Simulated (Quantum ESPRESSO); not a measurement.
# BAs (F-43m): potentials for phonons, part 3 of 3

Wanted: the same phonon run on BAs (F-43m) at several levels.

Quantum ESPRESSO 7.5; DFT LDA, scalar-relativistic, plane waves, GBRV ultrasoft pseudopotentials.

So far. Step 6 (Zone-centre analysis): The rule moves no optical mode by more than 0.1 cm⁻¹. Step 7 (The LO-TO splitting (1 0 0)): The field moves one mode, from 702 to 706 cm⁻¹; the others stay. The relaxed cell has a = 4.732 Å (conventional setting).

**9. Ground state, LDA, PseudoDojo NC**

Level of this step: DFT LDA, scalar-relativistic, plane waves, PseudoDojo norm-conserving pseudopotentials (Quantum ESPRESSO).

The input, scf.in:

```
&CONTROL
  calculation = 'scf'
  prefix      = 'x'
  outdir      = './tmp'
  pseudo_dir  = './pseudo'
  tprnfor     = .true.
  tstress     = .true.
/
&SYSTEM
  ibrav       = 0
  nat         = 2
  ntyp        = 2
  ecutwfc     = 80.0
  occupations = 'fixed'
  nbnd        = 11
/
&ELECTRONS
  conv_thr         = 1.0d-12
  mixing_beta      = 0.7
  electron_maxstep = 100
/
ATOMIC_SPECIES
 B      10.8100  B.upf
 As     74.9216  As.upf
CELL_PARAMETERS angstrom
     0.000000000    2.365907161    2.365907161
     2.365907161    0.000000000    2.365907161
     2.365907161    2.365907161    0.000000000
ATOMIC_POSITIONS crystal
 B      0.000000000   0.000000000   0.000000000
 As     0.250000000   0.250000000   0.250000000
K_POINTS automatic
 8 8 8 0 0 0
```

Run with:

```bash
$ OMP_NUM_THREADS=1 mpirun -n 4 pw.x -nk 4 -in scf.in > scf.out
```

The log of the run:

```text
[banners, grids, parts of the stress and lines that vanish by symmetry left out]
[banner, memory and clock lines left out]
Program PWSCF v.7.5

[...]
kinetic-energy cutoff     =      80.0000  Ry
     charge density cutoff     =     320.0000  Ry
     scf convergence threshold =      1.0E-12
[...]
Exchange-correlation= SLA  PW   NOGX NOGC
                           (   1   4   0   0   0   0   0)
[...]
24 Sym. Ops. (no inversion) found
[...]
number of k points=    29
[...]
End of self-consistent calculation
[...]
highest occupied, lowest unoccupied level (ev):    11.5255   12.6573
!    total energy              =    -217.87067279 Ry
[...]
convergence has been achieved in  10 iterations
[...]
atom    1 type  1   force =    -0.00000000    0.00000000    0.00000000
     atom    2 type  2   force =     0.00000000    0.00000000   -0.00000000
     Total force =     0.000000     Total SCF correction =     0.000000
[...]
total   stress  (Ry/bohr**3)                   (kbar)     P=       -2.39
[...]
XML data file, charge density, pseudopotentials, collected wavefunctions
```

Run time: 4 s. Hardware: 4 MPI ranks of Arm Neoverse V2, shared host.

Read from the output:

```yaml
pressure: -0.2390 GPa
```

**10. Linear response at Γ, LDA, PseudoDojo NC**

It starts from a fresh copy of the ground state of step 9.

The input, ph.in:

```
phonons
&INPUTPH
  prefix = 'x'
  outdir = './tmp'
  fildyn = 'g.dyn'
  tr2_ph = 1.0d-18
  epsil  = .true.
/
0.000000000000 0.000000000000 0.000000000000
```

Run with:

```bash
$ OMP_NUM_THREADS=1 mpirun -n 4 ph.x -nk 4 -in ph.in > ph.out
```

The log of the run:

```text
[banners, grids, parts of the stress and lines that vanish by symmetry left out]
[banner, memory and clock lines left out]
Program PHONON v.7.5

[...]
Exchange-correlation= PW
                           (   1   4   0   0   0   0   0)
[...]
kinetic-energy cut-off    =      80.0000  Ry
     charge density cut-off    =     320.0000  Ry
     convergence threshold     =      1.0E-18
[...]
Exchange-correlation= PW
                           (   1   4   0   0   0   0   0)
[...]
q = (   0.0000000   0.0000000   0.0000000 )
     25 Sym.Ops. (with q -> -q+G )
     G cutoff =  324.0510  (  17261 G-vectors)     FFT grid: ( 40, 40, 40)
     number of k points=    29
[...]
Mode symmetry, T_d (-43m)  point group:
[...]
Dielectric constant
[...]
End of electric fields calculation
          Dielectric constant in cartesian axis
          (      10.003077952       0.000000000       0.000000000 )
[...]
Ey  (        0.00000       -0.57814       -0.00000 )
      Ez  (        0.00000       -0.00000       -0.57814 )
           atom    2  As    Mean Z*:        0.49204
      Ex  (        0.49204       -0.00000        0.00000 )
      Ey  (       -0.00000        0.49204        0.00000 )
      Ez  (        0.00000        0.00000        0.49204 )
          Effective charges Sum: Mean:       -0.08610
[...]
Effective charges (d Force / dE) in cartesian axis with asr applied:
           atom    1  B     Mean Z*:       -0.53509
[...]
atom    2  As    Mean Z*:        0.53509
[...]
q = (    0.000000000   0.000000000   0.000000000 )
[...]
freq (    1) =       0.104606 [THz] =       3.489281 [cm-1]
     freq (    2) =       0.104606 [THz] =       3.489281 [cm-1]
     freq (    3) =       0.104606 [THz] =       3.489281 [cm-1]
     freq (    4) =      21.012016 [THz] =     700.885403 [cm-1]
     freq (    5) =      21.012016 [THz] =     700.885403 [cm-1]
     freq (    6) =      21.012016 [THz] =     700.885403 [cm-1]
[...]
Mode symmetry, T_d (-43m)  point group:
     freq (   1-   3) =          3.5  [cm-1]   --> T_2  G_15 P_4   I+R
     freq (   4-   6) =        700.9  [cm-1]   --> T_2  G_15 P_4   I+R
```

The job ended after 75 s (4 MPI ranks; 5 min of CPU time).

This step gave:

```yaml
miss_of_the_charge_sum_rule: 0.08610 e
largest_acoustic_frequency_at_the_zone_centre_before_the_sum_rule: 3.49 cm⁻¹
highest_optical_zone_centre_mode_no_lo_to_term: 700.9 cm⁻¹
lowest_optical_zone_centre_mode: 700.9 cm⁻¹
mean_high_frequency_dielectric_constant: 10.00
largest_born_charge_in_size_third_of_the_trace: 0.5781 e
```

Born charge (rows field, columns displacement), before the sum rule (e), principal values of the symmetric part by kind of site:

| atom | atoms with these values | low | middle | high | mean |
| --- | --- | --- | --- | --- | --- |
| B1 | 1 | -0.5781 | -0.5781 | -0.5781 | -0.5781 |
| As2 | 1 | 0.4920 | 0.4920 | 0.4920 | 0.4920 |

In full for As2:

```
0.4920 0.0000 0.0000
0.0000 0.4920 0.0000
0.0000 0.0000 0.4920
```

The acoustic modes at Γ come out as far as 3.5 cm⁻¹ from zero, where they should vanish, a small numerical error; the Born charges miss their sum rule by 0.086 e, too much: mesh or cutoff is short for the field response.

**11. Zone-centre analysis, LDA, PseudoDojo NC**

The input, dynmat.in:

```
&INPUT
  fildyn = 'g.dyn'
  asr    = 'simple'
  fileig = 'dynmat.eig'
  lperm  = .true.
/
```

Run with:

```bash
$ dynmat.x -in dynmat.in > dynmat.out
```

The log of the run:

```text
[banners, grids, parts of the stress and lines that vanish by symmetry left out]
[banner, memory and clock lines left out]
Program DYNMAT v.7.5

     Reading Dynamical Matrix from file g.dyn
     ...Force constants read
     ...epsilon and Z* read
     A direction for q was not specified:TO-LO splitting will be absent

     Polarizability (A^3 units)
     multiply by 0.249936 for Clausius-Mossotti correction
        18.975981    0.000000    0.000000
         0.000000   18.975981    0.000000
[...]
IR activities are in (D/A)^2/amu units

# mode   [cm-1]    [THz]      IR
    1      0.00    0.0000    0.0000
    2      0.00    0.0000    0.0000
    3      0.00    0.0000    0.0000
    4    700.87   21.0116    0.6993
    5    700.87   21.0116    0.6993
    6    700.87   21.0116    0.6993

Electronic dielectric permittivity tensor (relative, adimensional)
[...]
... with zone-center polar mode contributions
[...]
0.000000   10.117706    0.000000
         0.000000    0.000000   10.117706
```

Wall time 0.45 s (1 thread).

This step gave:

* mean static dielectric constant: 10.12

Unit eigenvectors of the mass-weighted matrix after the sum rule; no LO-TO term. Modes at Γ, with each element's share of the kinetic energy:

| mode | frequency (cm⁻¹) | symmetry | B % | As % |
| --- | --- | --- | --- | --- |
| 1 | 0.0 | acoustic | 13 | 87 |
| 2 | 0.0 | acoustic | 13 | 87 |
| 3 | 0.0 | acoustic | 13 | 87 |
| 4 | 700.9 | T2 | 87 | 13 |
| 5 | 700.9 | T2 | 87 | 13 |
| 6 | 700.9 | T2 | 87 | 13 |

With LDA and PseudoDojo NC the highest optical mode lies at 701 cm⁻¹, -0.2 % from the first level, in a cell 1.0 % smaller.

**12. Modes along a direction of q (0 0 1)**

The input, dynmat.in:

```
&INPUT
  fildyn = 'g.dyn'
  asr    = 'simple'
  fileig = 'dynmat.eig'
  q(1)   = 0.0
  q(2)   = 0.0
  q(3)   = 1.0
/
```

Run with:

```bash
$ dynmat.x -in dynmat.in > dynmat.out
```

The log of the run:

```text
[banner, memory and clock lines left out]
Program DYNMAT v.7.5

     Reading Dynamical Matrix from file g.dyn
     ...Force constants read
     ...epsilon and Z* read

     Polarizability (A^3 units)
     multiply by 0.249936 for Clausius-Mossotti correction
        18.975981    0.000000    0.000000
         0.000000   18.975981    0.000000
         0.000000    0.000000   18.975981

     IR activities are in (D/A)^2/amu units

# mode   [cm-1]    [THz]      IR
    1      0.00    0.0000    0.0000
    2      0.00    0.0000    0.0000
    3      0.00    0.0000    0.0000
    4    700.87   21.0116    0.6993
    5    700.87   21.0116    0.6993
    6    704.87   21.1316    0.6993
```

Wall time 0.45 s (1 thread).

Read from the output:

- highest mode moved by the LO-TO term: 704.9 cm⁻¹

Zone-centre frequencies as printed; negative means imaginary. Modes:

| mode | frequency (cm⁻¹) |
| --- | --- |
| 1 | 0 |
| 2 | 0 |
| 3 | 0 |
| 4 | 700.9 |
| 5 | 700.9 |
| 6 | 704.9 |

The field moves one mode, from 701 to 705 cm⁻¹; the others stay.

**13. The ladder**

Simple sum rule. Levels:

| functional | potentials | ecutwfc (Ry) | k mesh | volume (Å³/atom) | pressure (GPa) | gap (eV) | optical mode 1 (cm⁻¹) | optical mode 2 (cm⁻¹) | optical mode 3 (cm⁻¹) | mean ε∞ | CPU time (s) |
| --- | --- | --- | --- | --- | --- | --- | --- | --- | --- | --- | --- |
| LDA | GBRV ultrasoft | 40 | 8x8x8 | 13.38 | 0.04 | 1.119 | 702.4 | 702.4 | 702.4 | 10.09 | 53.6 |
| LDA | PseudoDojo norm-conserving | 80 | 8x8x8 | 13.24 | -0.24 | 1.132 | 700.9 | 700.9 | 700.9 | 10 | 317.1 |

**14. Outcome**

| Property | Result |
| --- | --- |
| space group after relaxation | F-43m |
| volume per atom | 13.4 Å³ |
| gap on the k-mesh | 1.12 eV |
| highest optical zone-centre mode (no LO-TO term) | 702.4 cm⁻¹ |
| highest mode moved by the LO-TO term (probably not converged in the k mesh) | 706.2 cm⁻¹ |
| mean high-frequency dielectric constant (probably not converged in the k mesh) | 10.1 |
| largest Born charge in size (third of the trace) (probably not converged in the k mesh) | 0.570 e |
| mean static dielectric constant (probably not converged in the k mesh) | 10.2 |
| imaginary optical modes at the zone centre, first level (no q mesh in this session) | none |
| highest listed optical mode, LDA with GBRV ultrasoft | 702.4 cm⁻¹ |
| highest listed optical mode, LDA with PseudoDojo NC | 700.9 cm⁻¹ |

**Reading.** Counted from their means, the levels span 1.0 % in volume and 0.2 % in the highest listed mode, with one functional throughout. Left out of this account: PBE with GBRV ultrasoft, since it is gradient-corrected and no frozen-mode check or second program bears its response out. What is said of the levels holds for those shown. At the LDA level the optical modes of BAs (F-43m) at the zone centre (no LO-TO term) lie at 702 cm⁻¹. Along the directions run, the highest mode that the macroscopic field moves lies at 706 cm⁻¹. Lattice motion raises the mean dielectric constant from 10.08 to 10.19. The Born charges miss their sum rule by 0.086 e, a sign that the k mesh or the cutoff is short for the field response. ε∞, the Born charges and what follows from them are probably not converged in the k mesh. The Lyddane-Sachs-Teller relation holds: (ωLO/ωTO)² is 1.01 and ε₀/ε∞ is 1.01. These are harmonic frequencies at zero temperature: anharmonic shifts and linewidths and thermal expansion are left out. The LDA runs differ in the fit of the correlation energy, Perdew-Zunger in some and Perdew-Wang in others.

Comparison with the measured values:

| quantity | measured | LDA GBRV ultrasoft, Quantum ESPRESSO | LDA PseudoDojo norm-conserving, Quantum ESPRESSO |
| --- | --- | --- | --- |
| lattice constant a (Å) | 4.7741 | 4.748 (-0.6 %) | 4.732 (-0.9 %) |
| band gap (gap on the k-mesh) (eV) | 1.82 | 1.12 (-0.70 eV) | 1.13 (-0.69 eV) |

Measured values from arxiv:1906.04101 (2019) and arxiv:1911.11281 (2019).

How well it matches: The lattice constant a is off by -0.6 % at LDA GBRV ultrasoft, Quantum ESPRESSO: good agreement. The band gap is off by -0.70 eV at LDA GBRV ultrasoft, Quantum ESPRESSO. Local and semilocal functionals usually give gaps below the measured ones. The computed gap is read on a k-mesh, which can miss the band edges. An optical gap can lie under the band gap by the exciton's binding. Zero-point and thermal motion shift the measured gap. The grades are ours: good and fair within 0.7 and 1.5 % for the lattice constant a. Zero-point motion and thermal expansion (measured at up to 100 K) are not in the computed lattice constants. Limits of convergence are named above.

[Host names and launcher messages were left out of these logs when they were recorded.]

[Logs are printed without paths, hosts, clocks, repeated set-up lines and the standing remarks that a program may print on its own settings, such as how far it seeks lower states.]

[Hosts, paths, dates, database ids (printed as entryN), source tags and the programs' standing remarks are cut or masked in the printed files.]
